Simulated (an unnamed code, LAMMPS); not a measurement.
**What do other settings change for polycarbonate of ethylene with Li+ PF6- (capped chains of 4 units) at 300 K (104 atoms)?**

Density of this cell: 1.38 g/cm³. The cell holds 104 atoms: 28 C, 24 O, 44 H, 1 P, 6 F and 1 Li. Its edges and angles: a = 10.342 Å, b = 10.342 Å, c = 10.342 Å, α = 90.0°, β = 90.0°, γ = 90.0°. 2 polycarbonate of ethylene chains of 4 units with methyl end groups, 1 Li+, 1 PF6- placed at random, at 1.38 g/cm³; overlaps pushed apart, then 20 ps at 800 K with stiff harmonic cages for PF6 and BF4 with UFF radii; Joung-Cheatham ions (J. Phys. Chem. B 112, 9020 (2008)); MMFF94 bonds, angles, torsions, charges and radii (Halgren, J. Comput. Chem. 17, 490 (1996)) in harmonic and 12-6 forms; charges of ions scaled by 0.8. Snapshot after 30 ps at 300 K and fixed volume.

Geometry: as built.

Reference run: Kohn-Sham DFT, PBE+D3(BJ), PAW (set soft_2), plane waves (unnamed code), cutoff 420 eV, Γ point, fixed occupations.

- r.m.s. force component: 0.8763 eV/Å
- pressure: 0.4745 GPa
- gap (highest filled to lowest empty level): 4.904 eV
- SCF cycles: 10
- time: 5.7 s on 8 threads of Intel Xeon Platinum 8488C (Sapphire Rapids), shared host

Variants, in no order:
A. cutoff 250 eV
B. JTH PAW set (1500 eV)
C. functional RPBE+D3(BJ)
D. cutoff 500 eV
E. functional r2SCAN+D3(BJ) (500 eV)

**Question.** Rank the variants by how far their forces lie from the reference's, least first.

D, B, C, E, A.

```csv
variant,"Δ force, r.m.s. (meV/Å)",share of r.m.s. force (%)
D. cutoff 500 eV,4.19,0.478
B. JTH PAW set (1500 eV),32.0,3.65
C. functional RPBE+D3(BJ),98.3,11.2
E. functional r2SCAN+D3(BJ) (500 eV),209,23.8
A. cutoff 250 eV,353,40.3
```

[Logs are printed without paths, hosts, clocks, repeated set-up lines and the standing remarks that a program may print on its own settings, such as how far it seeks lower states.]

[Hosts, paths, dates, database ids (printed as entryN), source tags and the programs' standing remarks are cut or masked in the printed files.]

[The MMFF94 radii named for the starting cell were scaled by 0.96; in molecules described by MMFF94, hydrogen bound to N, O or S took a small fixed 12-6 site in their place.]
